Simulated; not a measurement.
# Charge state 0 of V_Sr in SrO (Fm-3m), part 2 of 2

One charge state (0) of a vacancy in SrO (Fm-3m), run in a cell of 54 host atoms with 1 Sr taken out.

Plane-wave PAW DFT, r2SCAN; relaxation and single points of a defect supercell.

So far: Starting point; Geometry, r2SCAN.

**3. Single point on the relaxed structure**

Level of this step: plane-wave PAW DFT, r2SCAN; single point of a neutral defect supercell on the structure relaxed with r2SCAN; PAW set soft_1.

The relaxed structure is kept and the sampling changed to a 2×2×2 shifted mesh. This run also reports how far each state near the gap is spread.

The sampling is now a 2×2×2 shifted mesh.

q0.point/input.yaml

```yaml
crystal:
  checkpoint: "../q0.relax_smeared.run"
  host: checkpoint
basis:
  ecutwfc: 500
  xc_grid: 2
hamiltonian:
  xc: r2scan
  pseudopotentials: { kind: paw, paw: { folder: soft_1 } }
kpoints:
  mp_grid: { grid: [2, 2, 2], shift: [0.5, 0.5, 0.5] }
scf:
  occupations: { method: fermi_dirac, width: 0.01 }
  max_iter: 60
output:
  forces: true
  eigenvalues: true
  charged_corrections:
    epsilon: 3.86
    static_epsilon: 21.43
    defect_position: [0.5, 0.5, 0.5]
  eigenstates: { localisation: true }
  populations: true
  band_densities: [{ bands: [v1, v1] }, { bands: [c1, c1] }]
  write_density: true
  write_potential: true
  volumetric_format: npy
checkpoint:
  read: "../q0.relax_smeared.run"
  write: "../q0.point.run"
  compress: false
  write_wavefunctions: false
  write_every: 100000
```

Started as:

```sh
> dft run input.yaml --threads 8 --pin off --max-ram 15073MiB --backend cpu --events-out ev --progress --plain --runs-dir out
```

Numbers of over 12 decimals in the logs are rounded to 6 here.

The program printed:

```text
[...]
crystal.checkpoint: the structure is that of <dir>, a `relax` run, at its step 4: its result, under r2scan at a charge of 0 e; 53 atoms read, 0 with a starting moment; crystal.structure_sha256 for this input is
[...]
Crystal: 53 atoms, lattice volume = 886.401 Å³
Basis set: ecut = 500 eV, 22419 PW (Γ), exchange–correlation on 160×160×160 points (8 copies of the dense FFT grid, shifted against one another)
Bands: 264, of which v1, the nominal top of the filled ones, is band 211 counted from 1 (210 counted from 0)
Symmetry: 1 space group operations
[...]
k-points: 4 of 8 (time reversal used)
[...]
Stability of the state it starts from, as read at its close in the unpolarized treatment: not read negative (Ritz values of 1 − χ₀K, real part plus size of imaginary part, from 1.0 to 1.1, by its mixing steps under no symmetry)
[...]
SCF iter  14: F=-107866.677768 eV  HF=-107866.677768 eV  |F-HF|=6.23e-8  |Δ(HF+E_count)|=   5.60e-8  Δρ=2.17e-6  dr2=7.50e-8  dr2_τ=1.26e-9  ethr=2.37e-11  ⟨swp⟩=21.5  Hψ=9680  notcnv=0
SCF 1 converged in 14 iterations: F = -107866.677768 eV  dr2 = 7.50e-8
[...]
SCF converged after 14 iterations
Free energy (F): -107866.677768 eV
[...]
Internal energy: -107866.654393 eV  (E = F + TS)
E sigma→0 (E₀):  -107866.666081 eV
Entropy (-TS):   -0.023375 eV (-0.441 meV/atom)
Fermi energy:    7.417873 eV
[...]
--- Forces (eV/Å), atoms counted from 1 ---
  atom   1  Sr    -0.00050047     0.00094668     0.00093795
  atom   2  O     -0.00004073    -0.00007419    -0.00012925
  [... 6 atoms left out ...]
  atom   9  Sr    -0.00145456    -0.00239034    -0.00348047
  [... 1 atom left out ...]
  atom  11  Sr     0.00831520    -0.00027900    -0.00926703
  [... 9 atoms left out ...]
  atom  21  Sr    -0.00359870    -0.00148003    -0.00436681
  [... 1 atom left out ...]
  atom  23  Sr    -0.00054736     0.00868078    -0.01014959
  [... 5 atoms left out ...]
  atom  29  O     -0.00183088    -0.00242932     0.00174304
  [... 3 atoms left out ...]
  atom  33  O     -0.00309679     0.00224243    -0.00278917
  [... 1 atom left out ...]
  atom  35  O     -0.00211531     0.00206744     0.00158639
  [... 9 atoms left out ...]
  atom  45  O      0.00172202    -0.00246519    -0.00217169
  [... 1 atom left out ...]
  atom  47  O      0.00127162    -0.00158893     0.00151659
  [... 3 atoms left out ...]
  atom  51  O      0.00173472     0.00176594    -0.00212052
  [... 2 atoms left out ...]
  max |Σ_I F_I| component: 3.95e-3 eV/Å
--- Band table (eV) ---
[...]
[... further k-points left out ...]
--- Löwdin populations: 53 sites ---
  site symbol       q [e]
     0     Sr      8.3236
     1      O      7.3091
  [... 6 atoms left out ...]
     8     Sr      8.3146
  [... 1 atom left out ...]
    10     Sr      8.3147
  [... 9 atoms left out ...]
    20     Sr      8.3146
  [... 1 atom left out ...]
    22     Sr      8.3147
  [... 5 atoms left out ...]
    28      O      7.2992
  [... 3 atoms left out ...]
    32      O      7.2993
  [... 1 atom left out ...]
    34      O      7.2994
  [... 9 atoms left out ...]
    44      O      7.2993
  [... 1 atom left out ...]
    46      O      7.2993
  [... 3 atoms left out ...]
    50      O      7.2993
  [... 2 atoms left out ...]
  spilling = 0.017742 (of n_electrons = 422.000000)
--- Band densities, each state counted as filled ---
  window                                       electrons  max residual (eV)  cut levels
  bands: [v1, v1]                               2.000000             4.4e-8           4
  bands: [c1, c1]                               2.000000             4.4e-8           1
```

Elapsed: 63 s, on 8 threads of Arm Neoverse V2, shared host; peak memory 5.4 GiB; 8.2 min of CPU time.

Reading the cycles: dr2 is the Hartree energy of the density residual (eV), the measure of convergence; HF is the Harris–Foulkes estimate of the energy, which meets the free energy F at convergence.

Under r2SCAN at a 2×2×2 shifted mesh the largest force component on this structure is 0.01 eV/Å.

From eigenstates.tsv, first k-point; energies on the run's zero. The participation number counts the atoms that a state is spread over, of 53; bands count from 0.

| spin | band | energy (eV) | occupation | participation | largest share on | share |
| --- | --- | --- | --- | --- | --- | --- |
| both | 204 | 7.332 | 2.00 | 27.6 | O29 | 0.05 |
| both | 205 | 7.333 | 2.00 | 22.4 | O12 | 0.07 |
| both | 206 | 7.333 | 2.00 | 22.0 | O31 | 0.08 |
| both | 207 | 7.361 | 1.99 | 22.9 | O4 | 0.06 |
| both | 208 | 7.380 | 1.96 | 24.5 | O35 | 0.07 |
| both | 209 | 7.380 | 1.96 | 24.4 | O29 | 0.07 |
| both | 210 | 7.443 | 0.15 | 20.5 | O33 | 0.10 |
| both | 211 | 7.443 | 0.15 | 20.5 | O29 | 0.10 |
| both | 212 | 11.991 | 0.00 | 46.0 | Sr1 | 0.03 |
| both | 213 | 12.045 | 0.00 | 46.5 | Sr15 | 0.03 |
| both | 214 | 12.045 | 0.00 | 46.5 | Sr1 | 0.03 |

Löwdin populations of the atoms near the centre, and their excess over far atoms of the same element, which can also hold differences between inequivalent host sites (the log counts sites from 0):

| atom | distance from the centre (Å) | electrons | excess |
| --- | --- | --- | --- |
| O29 | 2.73 | 7.299 | -0.043 |
| O33 | 2.74 | 7.299 | -0.043 |
| O35 | 2.74 | 7.299 | -0.043 |
| O45 | 2.74 | 7.299 | -0.043 |
| O47 | 2.74 | 7.299 | -0.043 |
| O51 | 2.74 | 7.299 | -0.043 |
| Sr9 | 3.52 | 8.315 | -0.007 |
| Sr21 | 3.52 | 8.315 | -0.007 |

Electrostatic potential energy in the ac plane at fractional y = 0.500, through the centre, with atoms of Sr within 0.45 Å of it. With pseudopotentials it is smooth inside the atoms' cores, unlike the true potential.

Ten even steps from '0' (-148 eV) to '9' (14 eV), each cell a mean:
```
999999999999999999999999999999
999889999999988999999998899999
998645899999854689999985358999
998500379999840048999984003899
999830058999972016999998301699
999986568999998557999999866799
999999889999999989999999999999
999999999999999999999999999999
999999999999999999999999999999
999888999999999999999988899999
998634799999999999999974358999
998500279999999999999983004899
999840158999999999999997202799
999987678999999999999999866899
999999999999999999999999999999
999999999999999999999999999999
999999999999999999999999999999
999889999999887899999988889999
998535899999852479999974248999
998400389999850027999984003899
999830169999984126899997312799
999986679999998768999999877899
999999999999999999999999999999
999999999999999999999999999999
```
Columns run along a (10.8 Å; values clipped at the 3rd and 97th percentile), rows up along c (10.8 Å). Atoms in or near the plane, at fractional coordinates: Sr at (0.17, 0.17), Sr at (0.17, 0.50), Sr at (0.17, 0.83), Sr at (0.50, 0.17), Sr at (0.50, 0.83), Sr at (0.83, 0.17), Sr at (0.83, 0.50), Sr at (0.83, 0.83).

Valence density in the ac plane at fractional y = 0.500, through the centre, with atoms of Sr within 0.45 Å of it. It is the smooth field of the valence electrons, not physical close to the nuclei.

Ten even steps from '0' (0.0 e/Å³) to '9' (2.6 e/Å³), each cell a mean:
```
000000000000000000000000000000
001231000000132100000023320000
003797410001378730000148984100
002797941000388883000038879400
001498972000159896200014989720
000137862000014785200001367520
000001221000000122100000011100
000000000000000000000000000000
000000000000000000000000000000
001332000000000000000023310000
003798510000000000000148973000
002796951000000000000049788300
000388982000000000000015989610
000026752000000000000001367410
000001111000000000000000011100
000000000000000000000000000000
000000000000000000000000000000
002332000000244200000124420000
014898410001489851000149984100
003887940000288694100039878300
001498972000038997200014899610
000136752000002564200000356410
000001110000000011000000011100
000000000000000000000000000000
```
Columns run along a (10.8 Å), rows up along c (10.8 Å). Atoms in or near the plane, at fractional coordinates: Sr at (0.17, 0.17), Sr at (0.17, 0.50), Sr at (0.17, 0.83), Sr at (0.50, 0.17), Sr at (0.50, 0.83), Sr at (0.83, 0.17), Sr at (0.83, 0.50), Sr at (0.83, 0.83).

From the caveats of place-levels on the r2SCAN run of this state at a 2×2×2 shifted mesh, each cut to its opening words:

- charge 0: its alignment with the host at atomic sites is doubtful: the cell is too small to show whether the defect's potential has decayed: take a larger one

**4. Outcome**

```
charge                                                                 : 0
total moment                                                           : none, the run has no spin polarisation
energy over the lowest state of this charge, uncorrected               : 0.19 eV
energy gained in the first finished relaxation of this state as set up : 1.52 eV, from the randomly displaced start
largest displacement from the ideal sites                              : 0.19 Å
atoms nearest to the centre                                            : O 2.73, O 2.74, O 2.74, O 2.74, O 2.74, O 2.74 Å
states at the filling edge                                             : filled in part
```

At charge 0 the cell relaxes by 1.52 eV from its start (a figure that depends in part on that start) in its first finished relaxation; after the last one (r2SCAN) atoms stand up to 0.19 Å from the ideal sites. place-levels (r2SCAN) holds charge 0 at 2 μB (lowest) and 0 μB (0.19 eV over the lowest), and puts (+1/0) at -0.12 eV (with band filling) and (0/−1) at 0.13 eV above the valence top, with a gap of 3.78 eV. Another run of this charge, with another spin or start, lies 0.19 eV lower under r2SCAN at a 2×2×2 shifted mesh, a margin that sampling or further relaxation can turn. The energy fell by 1.516 eV from the randomly displaced start; against the sites as typed, O51 ends farthest off, by 0.19 Å, once the mean shift is taken out. Under r2SCAN at a 2×2×2 shifted mesh, some levels at the filling edge are filled in part, under a smearing of 0.01 eV. Fixed occupations did not converge here, and a width of 0.01 eV did. Keep in mind: r2SCAN makes the gap too small and tends to spread out bound carriers.

[Logs are printed without paths, hosts, clocks, repeated set-up lines and the standing remarks that a program may print on its own settings, such as how far it seeks lower states.]

[Hosts, paths, dates, database ids (printed as entryN), source tags and the programs' standing remarks are cut or masked in the printed files.]

[A defect's name tells the site on which it was built; relaxed atoms can leave that site.]

[For some hosts the program warned that the k-mesh of the response run may be too coarse for force constants and the static dielectric constant; such warnings are not shown here.]
